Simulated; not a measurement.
# YWClO4 (C2/m): Cl_i (6-fold void), q = −1

One charge state (−1) of a self-interstitial in YWClO4 (C2/m), run in a cell of 56 host atoms with 1 Cl put in.

Main program and level: unnamed code; plane-wave PAW DFT, PBEsol and r2SCAN; relaxation and single points of a defect supercell at fixed charge in a uniform background.

Report form: the programs' logs are mostly left out.

### Step 1. Starting point

The cell holds 57 atoms: 8 Y, 8 W, 9 Cl and 32 O. Cell: a = 9.953 Å, b = 10.405 Å, c = 12.530 Å, α = 50.4°, β = 75.5°, γ = 75.9°. It derives from YWClO4 (space group C2/m). Nearest the centre at fractional (0.383, 0.613, 0.876): Cl57 at 0.00 Å, O56 at 2.58 Å, Cl18 at 2.59 Å, Cl22 at 2.59 Å, O29 at 2.65 Å, O28 at 2.68 Å, O49 at 2.75 Å, W16 at 2.94 Å. The cell carries charge −1.

Structure file:

```xyz
57
Lattice="-2.0590 7.2495 6.5019 8.1611 0.0000 6.4543 10.2201 7.2495 -0.0476" Properties=species:S:1:pos:R:3 pbc="T T T"
Y     7.1541    3.6247    2.4806
Y    12.2642    7.2495    2.4568
Y    10.2052    7.2495    8.9587
Y    15.3152   10.8742    8.9349
Y     1.0070    3.6247    3.9737
Y     6.1170    7.2495    3.9499
Y     4.0580    7.2495   10.4518
Y     9.1681   10.8742   10.4280
W     4.9354    3.6247    4.9435
W    10.0455    7.2495    4.9197
W     7.9865    7.2495   11.4216
W    13.0965   10.8742   11.3978
W     3.2257    3.6247    1.5107
W     8.3357    7.2495    1.4869
W     6.2767    7.2495    7.9888
W    11.3868   10.8742    7.9650
Cl    7.7050    3.6247    8.1773
Cl   12.8150    7.2495    8.1535
Cl    2.5949    7.2495    8.2011
Cl    7.7050   10.8742    8.1773
Cl    8.6172    3.6247    4.7313
Cl   13.7273    7.2495    4.7075
Cl    3.5072    7.2495    4.7551
Cl    8.6172   10.8742    4.7313
O     4.9336    3.6247    1.9818
O    10.0436    7.2495    1.9580
O     7.9847    7.2495    8.4599
O    13.0947   10.8742    8.4361
O     3.2275    3.6247    4.4725
O     8.3375    7.2495    4.4487
O     6.2785    7.2495   10.9506
O    11.3886   10.8742   10.9268
O     2.3377    2.2357    2.2216
O     7.4478    5.8605    2.1978
O     5.3888    5.8605    8.6997
O    10.4988    9.4852    8.6759
O     5.8234    5.0138    4.2326
O    10.9334    8.6385    4.2088
O     8.8744    8.6385   10.7107
O    13.9845   12.2633   10.6869
O     5.8234    2.2357    4.2326
O    10.9334    5.8605    4.2088
O     0.7133    5.8605    4.2564
O     5.8234    9.4852    4.2326
O    10.4988    5.0138    8.6759
O    15.6089    8.6385    8.6521
O     5.3888    8.6385    8.6997
O    10.4988   12.2633    8.6759
O     5.0524    3.6247    6.6967
O    10.1625    7.2495    6.6729
O    -0.0576    7.2495    6.7205
O     5.0524   10.8742    6.6967
O    11.2698    3.6247    6.2119
O    16.3798    7.2495    6.1881
O     6.1597    7.2495    6.2357
O    11.2698   10.8742    6.2119
Cl   13.1647    9.1285    6.4048
```

Screening for the image-charge correction: ε∞ = principal values (3.38, 3.65, 3.81), ε0 = principal values (8.78, 8.84, 9.64), computed on the host (DFPT, PBEsol).

The cell's shortest repeat is 10.0 Å.

### Step 2. Relaxation, PBEsol

Each atom starts 0.05 Å or so off its site in a random direction. Forces are taken at one point at (¼, ¼, ¼). The cell holds 1 electron more than the neutral one, with a uniform background that keeps it neutral on the whole.

qm1.relax/input.yaml reads:

```yaml
crystal:
  lattice:
    - [-2.05898538, 7.24948739, 6.50188283]
    - [8.16109766, 0.0, 6.45428164]
    - [10.22008304, 7.24948739, -0.04760119]
  atoms:
    - { symbol: "Y", position: [0.05459901, 0.33261389, 0.44540099] }
    - { symbol: "Y", position: [0.05459901, 0.33261389, 0.94540099] }
    - { symbol: "Y", position: [0.55459901, 0.83261389, 0.44540099] }
    - { symbol: "Y", position: [0.55459901, 0.83261389, 0.94540099] }
    - { symbol: "Y", position: [0.44540099, 0.16738611, 0.05459901] }
    - { symbol: "Y", position: [0.44540099, 0.16738611, 0.55459901] }
    - { symbol: "Y", position: [0.94540099, 0.66738611, 0.05459901] }
    - { symbol: "Y", position: [0.94540099, 0.66738611, 0.55459901] }
    - { symbol: W, position: [0.31397809, 0.45100973, 0.18602191] }
    - { symbol: W, position: [0.31397809, 0.45100973, 0.68602191] }
    - { symbol: W, position: [0.81397809, 0.95100973, 0.18602191] }
    - { symbol: W, position: [0.81397809, 0.95100973, 0.68602191] }
    - { symbol: W, position: [0.18602191, 0.04899027, 0.31397809] }
    - { symbol: W, position: [0.18602191, 0.04899027, 0.81397809] }
    - { symbol: W, position: [0.68602191, 0.54899027, 0.31397809] }
    - { symbol: W, position: [0.68602191, 0.54899027, 0.81397809] }
[... 36 atom lines left out ...]
    - { symbol: O, position: [0.08389687, 0.88099701, 0.41610313] }
    - { symbol: O, position: [0.08389687, 0.88099701, 0.91610313] }
    - { symbol: O, position: [0.58389687, 0.38099701, 0.41610313] }
    - { symbol: O, position: [0.58389687, 0.38099701, 0.91610313] }
  supercell: [1, 1, 1]
  defects:
    - { interstitial: { symbol: Cl, position: [0.383192, 0.61277, 0.876004] } }
total_charge: -1
basis:
  ecutwfc: 420
  xc_grid: 2
hamiltonian:
  xc: pbesol
  pseudopotentials: { kind: paw, paw: { folder: soft_1 }, xc_functional: pbe }
kpoints:
  mp_grid: { grid: [1, 1, 1], shift: [0.25, 0.25, 0.25] }
scf:
  occupations: { method: fixed }
  max_iter: 80
output:
  forces: true
  charged_corrections:
    epsilon: [[3.76, 0.0, 0.07], [0.0, 3.38, 0.0], [0.07, 0.0, 3.7]]
    static_epsilon: [[9.63, 0.0, -0.08], [0.0, 8.78, 0.0], [-0.08, 0.0, 8.85]]
relax:
  f_tol: 0.02
  max_steps: 80
  random_displacement: { amplitude: 0.05, seed: 665 }
checkpoint:
  write: "../qm1.relax.run"
  compress: false
  write_wavefunctions: true
  write_every: 100000
```

On the command line:

```bash
$ dft run input.yaml --threads 4 --pin off --max-ram 7536MiB --backend cpu --events-out ev --progress --plain --runs-dir out
```

The job ended after 3.1 min (4 threads of Arm Neoverse V1, shared host; peak memory 1.9 GiB).

Step by step:

| step | energy less that of the first step (eV) | largest force component (eV/Å) |
| --- | --- | --- |
| 1 | 0.0000 | 5.0337 |
| 2 | -2.8669 | 1.1062 |
| 3 | -3.5866 | 0.6021 |
| 4 | -3.8594 | 0.4578 |
| 5 | -3.9601 | 0.2530 |
| 6 | -3.9763 | 0.2197 |
| 7 | -3.9865 | 0.2277 |
| 8 | -4.0007 | 0.1177 |
| 9 | -4.0044 | 0.0618 |
| 10 | -4.0058 | 0.0280 |
| 11 | -4.0064 | 0.0171 |
| 12 | -4.0067 | 0.0149 |
| 13 | -4.0069 | 0.0113 |
| 14 | -4.0074 | 0.0157 |

The atoms that moved most (Å, from the sites as typed, ahead of the random displacement, the mean shift of all atoms taken out):

| atom | dx | dy | dz | length |
| --- | --- | --- | --- | --- |
| Cl57 | 0.648 | 0.063 | -0.121 | 0.662 |
| O49 | 0.111 | 0.595 | 0.010 | 0.605 |
| Cl22 | -0.008 | -0.573 | -0.120 | 0.586 |
| O29 | -0.004 | 0.371 | -0.134 | 0.394 |
| Cl18 | -0.029 | -0.280 | 0.090 | 0.295 |
| O28 | -0.043 | 0.209 | 0.059 | 0.222 |
| O45 | -0.110 | 0.009 | -0.122 | 0.164 |
| W9 | -0.112 | 0.022 | 0.113 | 0.160 |

The largest force component ends at 0.0157 eV/Å, within the tolerance of 0.02 eV/Å. The energy fell by 4.01 eV, counted from the randomly displaced start.

Neighbours of Cl57 at the end:

| atom | distance (Å) |
| --- | --- |
| W9 | 2.459 |
| O49 | 2.792 |
| O29 | 2.885 |
| O41 | 3.004 |
| O28 | 3.008 |
| Cl22 | 3.035 |
| O46 | 3.067 |
| Cl18 | 3.135 |
| O56 | 3.149 |

### Step 3. Single point on the relaxed structure

The relaxed structure is kept and the sampling changed to a 2×2×2 shifted mesh. This run also reports how far each state near the gap is spread.

The sampling is now a 2×2×2 shifted mesh.

qm1.point/input.yaml reads:

```yaml
crystal:
  checkpoint: "../qm1.relax.run"
  host: checkpoint
total_charge: -1
basis:
  ecutwfc: 420
  xc_grid: 2
hamiltonian:
  xc: pbesol
  pseudopotentials: { kind: paw, paw: { folder: soft_1 }, xc_functional: pbe }
kpoints:
  mp_grid: { grid: [2, 2, 2], shift: [0.5, 0.5, 0.5] }
scf:
  occupations: { method: fermi_dirac, width: 0.01 }
  max_iter: 80
output:
  forces: true
  eigenvalues: true
  charged_corrections:
    epsilon: [[3.76, 0.0, 0.07], [0.0, 3.38, 0.0], [0.07, 0.0, 3.7]]
    static_epsilon: [[9.63, 0.0, -0.08], [0.0, 8.78, 0.0], [-0.08, 0.0, 8.85]]
    defect_position: [0.383192, 0.61277, 0.876004]
  eigenstates: { localisation: true }
  populations: true
  band_densities: [{ bands: [v1, v1] }, { bands: [c1, c1] }]
  write_density: true
  write_potential: true
  volumetric_format: npy
checkpoint:
  read: "../qm1.relax.run"
  write: "../qm1.point.run"
  compress: false
  write_wavefunctions: false
  write_every: 100000
```

Wall time 91 s (4 threads); peak memory 4.9 GiB; 5.9 min of CPU time.

Under PBEsol at a 2×2×2 shifted mesh the largest force component on this structure is 0.10 eV/Å.

States next to the filling edge at the first k-point, on the run's own zero (eigenstates.tsv). The participation number counts the atoms that a state is spread over, of 57; bands count from 0.

| spin | band | energy (eV) | occupation | participation | largest share on | share |
| --- | --- | --- | --- | --- | --- | --- |
| both | 222 | 5.007 | 2.00 | 8.9 | Cl24 | 0.19 |
| both | 223 | 5.124 | 2.00 | 6.9 | Cl19 | 0.22 |
| both | 224 | 5.311 | 2.00 | 8.7 | Cl57 | 0.25 |
| both | 225 | 5.367 | 2.00 | 7.6 | Cl21 | 0.19 |
| both | 226 | 5.484 | 2.00 | 3.1 | Cl57 | 0.54 |
| both | 227 | 5.979 | 2.00 | 3.2 | Cl57 | 0.50 |
| both | 228 | 8.796 | 0.00 | 8.6 | W9 | 0.31 |
| both | 229 | 8.840 | 0.00 | 18.1 | W11 | 0.12 |
| both | 230 | 8.895 | 0.00 | 23.4 | W11 | 0.09 |
| both | 231 | 8.980 | 0.00 | 20.1 | W9 | 0.11 |
| both | 232 | 9.085 | 0.00 | 18.2 | W11 | 0.16 |

Under PBEsol at the first k-point of a 2×2×2 shifted mesh, the highest filled state is spread over 3 of 57 atoms, and the lowest empty one, 2.82 eV above it, is spread over 9 of 57 atoms.

Valence electrons by atom (Löwdin), nearest atoms first, with the excess over far atoms of the same element, which can also hold differences between inequivalent host sites (the log counts sites from 0):

| atom | distance from the centre (Å) | electrons | excess |
| --- | --- | --- | --- |
| Cl57 | 0.66 | 7.410 | 0.043 |
| O56 | 2.70 | 6.547 | -0.025 |
| Cl18 | 2.86 | 7.335 | -0.032 |
| O28 | 2.87 | 6.579 | 0.007 |
| W9 | 2.94 | 12.253 | 0.058 |
| W16 | 2.96 | 12.198 | 0.003 |
| O29 | 3.01 | 6.585 | 0.013 |
| Cl22 | 3.10 | 7.329 | -0.038 |

Smooth density of the highest filled band in the ac plane at fractional y = 0.613, through the centre, with atoms of Y and Cl and O within 0.45 Å of it.

Values in Å⁻³, 13 rows by 16 columns, each cell a mean:
```
0.00 0.02 0.01 0.04 0.24 0.17 0.38 0.12 0.01 0.00 0.00 0.00 0.00 0.00 0.00 0.01
0.13 0.10 0.16 0.02 0.15 0.23 0.08 0.07 0.01 0.01 0.01 0.01 0.00 0.00 0.01 0.05
0.08 0.03 0.05 0.02 0.00 0.01 0.00 0.00 0.00 0.00 0.00 0.00 0.00 0.00 0.00 0.02
0.00 0.00 0.00 0.00 0.00 0.00 0.00 0.00 0.00 0.00 0.00 0.00 0.00 0.00 0.00 0.00
0.00 0.00 0.00 0.00 0.00 0.00 0.00 0.00 0.00 0.00 0.00 0.00 0.00 0.00 0.00 0.00
0.00 0.00 0.00 0.00 0.00 0.00 0.00 0.00 0.00 0.00 0.00 0.00 0.00 0.00 0.00 0.00
0.00 0.00 0.00 0.00 0.00 0.00 0.00 0.00 0.00 0.00 0.00 0.00 0.00 0.00 0.00 0.00
0.00 0.00 0.00 0.00 0.00 0.00 0.00 0.00 0.00 0.00 0.00 0.00 0.00 0.00 0.00 0.00
0.00 0.00 0.00 0.00 0.00 0.00 0.00 0.00 0.00 0.00 0.00 0.00 0.00 0.00 0.00 0.00
0.00 0.00 0.00 0.00 0.00 0.00 0.00 0.00 0.00 0.00 0.00 0.00 0.00 0.00 0.00 0.00
0.00 0.00 0.00 0.00 0.00 0.00 0.02 0.04 0.01 0.00 0.00 0.00 0.00 0.00 0.00 0.00
0.00 0.00 0.00 0.00 0.00 0.00 0.04 0.14 0.01 0.00 0.00 0.00 0.00 0.00 0.00 0.00
0.00 0.00 0.00 0.01 0.01 0.02 0.03 0.02 0.01 0.00 0.00 0.00 0.00 0.00 0.00 0.00
```
Columns run along a (10.0 Å), rows up along c (12.5 Å). Atoms in or near the plane, at fractional coordinates: Y at (0.94, 0.56), Cl at (0.12, 0.37), Cl at (0.08, 0.85), O at (0.65, 0.88), O at (0.67, 0.64), O at (0.45, 0.13), O at (0.42, 0.59), Cl at (0.35, 0.92).

Smooth density of the lowest empty band in the ac plane at fractional y = 0.613, through the centre, with atoms of Y and Cl and O within 0.45 Å of it.

Ten steps, logarithmic in the rise over the least value, from '_' (0.00 × 1e-2 Å⁻³) to '@' (4.81 × 1e-2 Å⁻³), each cell a mean:
```
____........::--==--::..________..::----::..............
____........::==++==----::..____..::++++--..____________
____......__..::::::++**++--..____..--==::______________
....__....________..==++==--::....--==::==--::__________
____________________..::::::::--==##@@##++++==..________
..______________________......::==##%%%%++++==..__......
........________________________..::----++++--..__..::::
::::----::__..::..________..______::::::::....____..::::
..::--++==..--++++::..::++==--::....::++==::______..::::
::..::----..==****====**%%##==----::::----::..::::::==++
--........__..====----**++====--------::::::::--==++--==
________________..____....__..::------::::::::::--==--..
________________________________::------::........::..__
______..::..____________________..--==--..______________
__......----..____________________..--::....____________
____..__..::..__________________..::::==++++--..________
______________________________..--**%%##****==..____....
....__________________________..::++%%%%++----..__..::::
::::..__________............____..::------::..____::::--
::::..________......::====::..______..::..________::----
::::==++==..==**##++::++##++..____..--====::______..----
--==++****::**@@@@@@**--**++::....::::----::........====
++++++++==..++%%@@%%**::::--::::::::::::::::::::----::==
::------::....--++==::..____......::::::::....::::----..
```
Columns run along a (10.0 Å), rows up along c (12.5 Å). Atoms in or near the plane, at fractional coordinates: Y at (0.94, 0.56), Cl at (0.12, 0.37), Cl at (0.08, 0.85), O at (0.65, 0.88), O at (0.67, 0.64), O at (0.45, 0.13), O at (0.42, 0.59), Cl at (0.35, 0.92).

Valence density in the ac plane at fractional y = 0.613, through the centre, with atoms of Y and Cl and O within 0.45 Å of it. It is the smooth field of the valence electrons, not physical close to the nuclei.

Ten steps, logarithmic in the rise over the least value, from '_' (0.0 e/Å³) to '@' (6.2 e/Å³), each cell a mean:
```
------::....--++**##****==::....--====--::..____....::::
++++++==--::--++##****##++--..::==####**==::______..::--
**####**++--::==++**##**++--::::==##%%%%**--..____..::==
**##**##**==::::--==++==--::..::--++####++--::..__..::==
==++****++--::..__..............--**%%%%##++::::......::
..::------::..________________..--++##%%##++----::::....
......::....__________________..--++**##**==----::::....
..::--==--::......::----::......==**%%%%**==::::::--::::
====++**++==--::--==**####++::..::++##%%**==::::==******
**====++++==--::--++%%@@@@##==::..::======--::::++##%%%%
##==------::::..::--**%%%%##==::..__..........::==**%%%%
++--::......______..::======::........______....::--++++
--======--....________........::------::..____......::::
==++******==::..____________..--++####++--..________..::
==**##**##**==::____________..--++##%%**==::..______..::
--++****##**==::______________::==**##**++--....______..
..--==++++==--..______________..--**%%%%##++--::::..____
__....::::::..________________..--++%%@@%%**==----::..__
__..........________........__..::==**##**++------::....
..::--==--::......::--++++++--..::==**####++--::::--::::
==--==++++==--::::--++##@@%%**--::--**####++--::==++****
##====++++==--::::--==##@@@@##==::::--====--::::++##%%%%
##++--::::::::::------==++**++--................==**##%%
++--::......::--==++==--::::::..........______....--++++
```
Columns run along a (10.0 Å), rows up along c (12.5 Å). Atoms in or near the plane, at fractional coordinates: Y at (0.94, 0.56), Cl at (0.12, 0.37), Cl at (0.08, 0.85), O at (0.65, 0.88), O at (0.67, 0.64), O at (0.45, 0.13), O at (0.42, 0.59), Cl at (0.35, 0.92).

(Part 1 of 2 ends here.)

[Logs are printed without paths, hosts, clocks, repeated set-up lines and the standing remarks that a program may print on its own settings, such as how far it seeks lower states.]

[Hosts, paths, dates, database ids (printed as entryN), source tags and the programs' standing remarks are cut or masked in the printed files.]

[A defect's name tells the site on which it was built; relaxed atoms can leave that site.]

[For some hosts the program warned that the k-mesh of the response run may be too coarse for force constants and the static dielectric constant; such warnings are not shown here.]
